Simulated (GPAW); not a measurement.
# LiCl (Fm-3m): changed settings of a GW run in GPAW

Aim: change inputs of a GW run on LiCl (Fm-3m) and see what moves.

Method: LDA and many-body steps on it, plane waves, in GPAW 26.7.0.

## (1) Starting point

The structure is cubic, space group Fm-3m (No. 225). The conventional cell has a = 5.143 Å, b = 5.143 Å, c = 5.143 Å, α = 90.00°, β = 90.00°, γ = 90.00°. Li has 6 Cl at 2.57 Å nearest. Nearest to Cl lie 6 Li at 2.57 Å. Farther neighbours and most contacts between anions are not listed.

Structure file:

```cif
data_structure
_symmetry_space_group_name_H-M 'Fm-3m'
_symmetry_Int_Tables_number 225
_cell_length_a 5.1430
_cell_length_b 5.1430
_cell_length_c 5.1430
_cell_angle_alpha 90.000
_cell_angle_beta 90.000
_cell_angle_gamma 90.000
_cell_volume 136.03
loop_
_atom_site_label
_atom_site_type_symbol
_atom_site_symmetry_multiplicity
_atom_site_Wyckoff_symbol
_atom_site_fract_x
_atom_site_fract_y
_atom_site_fract_z
_atom_site_occupancy
Li1 Li 4 a 0.00000 0.00000 0.00000 1
Cl1 Cl 4 b 0.50000 0.00000 0.00000 1
```

The cell and positions come from the Crystallography Open Database and are kept as given unless a step says otherwise.

## (2) Base

This step: GPAW 26.7.0; G0W0 on LDA, plane waves, PAW.

G0W0 replaces the xc potential by the self-energy, built once from these orbitals. Only a window of levels is corrected, while the sums run over the empty bands that the input names.

run.py

```python
import json
import numpy as np
from gpaw.mpi import world
from gpaw.response.g0w0 import G0W0

gw = G0W0('full.gpw',
    filename='gw',
    kpts=[0],
    bands=(2, 6),
    ecut=175,
    nbands=178,
    integrate_gamma='WS',
    mpa={'npoles': 4, 'wrange': [0, 40], 'varpi': 20.0, 'eta0': 0.01, 'eta_rest': 1.0, 'alpha': 1})
gw.calculate()
res = {mode: {k: v for k, v in r.items() if k != 'sigma_eskwn'}
       for mode, r in gw.all_results.items()}

if world.rank == 0:
    with open('result.json', 'w') as f:
        json.dump(res, f, default=lambda x: x.tolist())
```

Started as:

```sh
$ mpirun -n 4 gpaw python run.py
```

Numbers of over 12 decimals in the logs are rounded to 6 here.

What it wrote:

```text
Using integrator: PointIntegrator
FrequencyGridDescriptor(from 0.000+0.010j to 40.000+20.000j eV, 8 points)
Nonperiodic BCs:  [False False False]
Using integrator: PointIntegrator
FrequencyGridDescriptor(from 0.000+0.010j to 40.000+20.000j eV, 8 points)
Nonperiodic BCs:  [False False False]
  ___  _ _ _
 |   || | | |
 | | || | | |
 |__ ||_____|
 |___|

BZ k-points: Symmetries present (total): 48

  [... matrices ...]
216 k-points: 6 x 6 x 6 Monkhorst-Pack grid + [1/12,1/12,1/12]
16 k-points in the irreducible part of the Brillouin zone
       k-points in crystal coordinates                weights
   0:     0.00000000    0.00000000    0.00000000          1/216
   1:     0.16666667    0.16666667    0.00000000          6/216
   2:     0.16666667    0.16666667    0.16666667          8/216
   3:     0.33333333    0.16666667    0.16666667         12/216
   4:     0.33333333    0.33333333   -0.33333333         12/216
   5:     0.33333333    0.33333333    0.00000000          6/216
   6:     0.33333333    0.33333333    0.16666667         24/216
   7:     0.33333333    0.33333333    0.33333333          8/216
   8:     0.50000000    0.33333333   -0.33333333         24/216
   9:     0.50000000    0.33333333   -0.16666667         12/216
          ...
  15:     0.50000000    0.50000000    0.50000000          4/216

Distributing spins, k-points and bands (1 x 1 x 4) over 4 processes
Number of blocks: 1

Quasi particle states:
k-points (IBZ indices): [0]
Band range: (2, 6)
  [... matrices ...]
Computational parameters:
Plane wave cut-off: 175 eV
Number of bands: 178
Coulomb cutoff: None
Broadening: 0.1 eV

fxc modes: GW
Kernel: RPA
Using multipole approximation:
  Number of poles: 4
  Energy range: Re(E[-1]) = 1.470 Hartree
  Imaginary range: Im(E[-1]) = 0.735 Hartree
  Imaginary shift: Im(E[1]) = 0.037 Hartree
  Imaginary Origin shift: Im(E[0])= 0.000 Hartree
Summing all q:

Calculating screened Coulomb potential
No Coulomb truncation
FrequencyGridDescriptor(from 0.000+0.010j to 40.000+20.000j eV, 8 points)
Removing empty qpoint cache files...

Calculating chi0 body with:
    Ground state adapter containing:
    Number of spins: 1
    Number of kpoints: 216
    Number of irreducible kpoints: 16
    Number of completely occupied states: 4
    Number of partially occupied states: 4
    Occupied states memory: 0.565247 M / cpu

    Linear response parametrization:
    q_c: [1.3877787807814457e-17, 1.3877787807814457e-17, 1.3877787807814457e-17]
    Number of frequency points: 8
    Planewave cutoff: 175.0
    Number of bands: 178
    Number of planewaves: 169
    Broadening (eta): 1e-06
    comm.size: 4
    kncomm.size: 4
    blockcomm.size: 1

    Memory estimate of potentially large arrays:
        chi0_wGG: 3.486450 M / cpu
Integrating chi0 body.

Symmetries of q_c:
    Direct symmetries (Uq -> q): 48
    Indirect symmetries (TUq -> q): 0
In total 48 allowed symmetries.

  [... matrices ...]
16 groups of equivalent kpoints. 92.592593% reduction.

Integral kind: response function
Integrating chi0 head and wings.

Symmetries of q_c:
    Direct symmetries (Uq -> q): 48
    Indirect symmetries (TUq -> q): 0
In total 48 allowed symmetries.

  [... matrices ...]
16 groups of equivalent kpoints. 92.592593% reduction.

Integral kind: response function wings

Calculating chi0 body with:
    Ground state adapter containing:
    Number of spins: 1
    Number of kpoints: 216
    Number of irreducible kpoints: 16
    Number of completely occupied states: 4
    Number of partially occupied states: 4
[... the further q-points ...]

Results:
f:      Occupation numbers
eps:     KS-eigenvalues [eV]
vxc:     KS vxc [eV]
exx:     Exact exchange [eV]
sigma:   Self-energies [eV]
dsigma:  Self-energy derivatives
Z:       Renormalization factors
qp:      QP-energies [eV]

k-point 0 (0): (0.000, 0.000, 0.000)                GW
band       f     eps     vxc     exx   sigma  dsigma       Z      qp
                                                                   GW
   2   1.000   0.480 -17.216 -21.225   1.979  -0.267   0.790  -1.123
   3   1.000   0.480 -17.216 -21.225   1.979  -0.267   0.790  -1.123
   4   0.000   6.421 -11.221  -6.404  -3.519  -0.194   0.837   7.508
   5   0.000  12.096 -10.099  -4.495  -3.887  -0.214   0.824  13.511
```

It took 3.2 min on 4 MPI ranks of Arm Neoverse V1, shared host; peak memory 1.1 GiB.

Numbers from this step:

* G0W0 gap on the points computed: 8.631 eV
* least direct G0W0 gap on the computed points: 8.631 eV
* Z at the valence top: 0.7895
* Z at the conduction bottom: 0.8372
* starting gap on the mesh: 5.941 eV
* k of the valence top: 0, 0, 0
* k of the conduction bottom: 0, 0, 0

The gap on the mesh goes from 5.94 eV to 8.63 eV, a correction of +2.69 eV.

## (3) Number of poles

run.py: that of step 2 with these lines changed.

```diff
@@ -12,3 +12,3 @@
     integrate_gamma='WS',
-    mpa={'npoles': 4, 'wrange': [0, 40], 'varpi': 20.0, 'eta0': 0.01, 'eta_rest': 1.0, 'alpha': 1})
+    mpa={'npoles': 2, 'wrange': [0, 30], 'varpi': 20.0, 'eta0': 0.01, 'eta_rest': 1.0, 'alpha': 1})
 gw.calculate()
```

Started as:

```sh
$ mpirun -n 4 gpaw python run.py
```

What it wrote:

```text
Using integrator: PointIntegrator
FrequencyGridDescriptor(from 0.000+0.010j to 30.000+20.000j eV, 4 points)
Nonperiodic BCs:  [False False False]
Using integrator: PointIntegrator
FrequencyGridDescriptor(from 0.000+0.010j to 30.000+20.000j eV, 4 points)
Nonperiodic BCs:  [False False False]
  ___  _ _ _
 |   || | | |
 | | || | | |
 |__ ||_____|
 |___|

BZ k-points: Symmetries present (total): 48

  [... matrices ...]
216 k-points: 6 x 6 x 6 Monkhorst-Pack grid + [1/12,1/12,1/12]
16 k-points in the irreducible part of the Brillouin zone
       k-points in crystal coordinates                weights
   0:     0.00000000    0.00000000    0.00000000          1/216
   1:     0.16666667    0.16666667    0.00000000          6/216
   2:     0.16666667    0.16666667    0.16666667          8/216
[...]
9:     0.50000000    0.33333333   -0.16666667         12/216
          ...
  15:     0.50000000    0.50000000    0.50000000          4/216

Distributing spins, k-points and bands (1 x 1 x 4) over 4 processes
Number of blocks: 1

Quasi particle states:
k-points (IBZ indices): [0]
Band range: (2, 6)
  [... matrices ...]
Computational parameters:
Plane wave cut-off: 175 eV
Number of bands: 178
Coulomb cutoff: None
Broadening: 0.1 eV

fxc modes: GW
Kernel: RPA
Using multipole approximation:
  Number of poles: 2
  Energy range: Re(E[-1]) = 1.102 Hartree
  Imaginary range: Im(E[-1]) = 0.735 Hartree
  Imaginary shift: Im(E[1]) = 0.037 Hartree
  Imaginary Origin shift: Im(E[0])= 0.000 Hartree
Summing all q:

Calculating screened Coulomb potential
No Coulomb truncation
FrequencyGridDescriptor(from 0.000+0.010j to 30.000+20.000j eV, 4 points)
Removing empty qpoint cache files...

Calculating chi0 body with:
    Ground state adapter containing:
    Number of spins: 1
    Number of kpoints: 216
    Number of irreducible kpoints: 16
    Number of completely occupied states: 4
    Number of partially occupied states: 4
    Occupied states memory: 0.565247 M / cpu

    Linear response parametrization:
    q_c: [1.3877787807814457e-17, 1.3877787807814457e-17, 1.3877787807814457e-17]
    Number of frequency points: 4
    Planewave cutoff: 175.0
    Number of bands: 178
    Number of planewaves: 169
    Broadening (eta): 1e-06
    comm.size: 4
    kncomm.size: 4
    blockcomm.size: 1

    Memory estimate of potentially large arrays:
        chi0_wGG: 1.743225 M / cpu
Integrating chi0 body.

Symmetries of q_c:
    Direct symmetries (Uq -> q): 48
    Indirect symmetries (TUq -> q): 0
In total 48 allowed symmetries.

  [... matrices ...]
16 groups of equivalent kpoints. 92.592593% reduction.

Integral kind: response function
Integrating chi0 head and wings.

Symmetries of q_c:
    Direct symmetries (Uq -> q): 48
    Indirect symmetries (TUq -> q): 0
In total 48 allowed symmetries.

  [... matrices ...]
16 groups of equivalent kpoints. 92.592593% reduction.

Integral kind: response function wings

Calculating chi0 body with:
    Ground state adapter containing:
    Number of spins: 1
    Number of kpoints: 216
    Number of irreducible kpoints: 16
    Number of completely occupied states: 4
    Number of partially occupied states: 4
[... the further q-points ...]

Results:
f:      Occupation numbers
eps:     KS-eigenvalues [eV]
vxc:     KS vxc [eV]
exx:     Exact exchange [eV]
sigma:   Self-energies [eV]
dsigma:  Self-energy derivatives
Z:       Renormalization factors
qp:      QP-energies [eV]

k-point 0 (0): (0.000, 0.000, 0.000)                GW
band       f     eps     vxc     exx   sigma  dsigma       Z      qp
                                                                   GW
   2   1.000   0.480 -17.216 -21.225   2.123  -0.258   0.795  -1.019
   3   1.000   0.480 -17.216 -21.225   2.123  -0.258   0.795  -1.019
   4   0.000   6.421 -11.221  -6.404  -3.451  -0.190   0.841   7.570
   5   0.000  12.096 -10.099  -4.495  -3.798  -0.203   0.831  13.598
```

Elapsed: 2.4 min, on 4 MPI ranks; peak memory 1 GiB; 9.7 min of CPU time.

This step gave:

- G0W0 gap on the points computed: 8.589 eV
- least direct G0W0 gap on the computed points: 8.589 eV
- Z at the valence top: 0.7952
- Z at the conduction bottom: 0.8406
- starting gap on the mesh: 5.941 eV
- k of the valence top: 0, 0, 0
- k of the conduction bottom: 0, 0, 0

Against G0W0 in GPAW (6×6×6 mesh, 178 bands, screening to 175 eV, multipole), the gap moves by −0.042 eV.

## (4) Side by side

Times are wall times on 4 MPI ranks of Arm Neoverse V1, shared host, good to a factor of about two.

```
            run   mesh  bands  screening cutoff (eV)  DFT gap (eV)  gap on the mesh (eV)  direct (eV)     time
           base  6×6×6    178                    175         5.941                 8.631        8.631  3.2 min
number of poles  6×6×6    178                    175         5.941                 8.589        8.589  2.4 min
```

## (5) Results

| Quantity | Value |
| --- | --- |
| base | 8.631 eV |
| number of poles | 8.589 eV |
| known limits | not at the basis limit |

What this shows: Number of poles: −0.042 eV against base. Bands and cutoff are finite, so the gap is not at the basis limit. The miss can reach some tenths of an eV and take either sign; the mesh is an error of its own. These stock PAW sets were not made for GW. In the G0W0 runs levels were corrected at 1 k point alone, so a gap called «on the mesh» is the least over those, and an edge elsewhere would be missed.

[Paths, hosts, dates, memory and timing lines, banners, echoed tables and standing remarks are left out of the program output.]

[Logs are printed without paths, hosts, clocks, repeated set-up lines and the standing remarks that a program may print on its own settings, such as how far it seeks lower states.]

[Runs of the session that timed out or met a known fault of the program may be left out.]

[Hosts, paths, dates, database ids (printed as entryN), source tags and the programs' standing remarks are cut or masked in the printed files.]
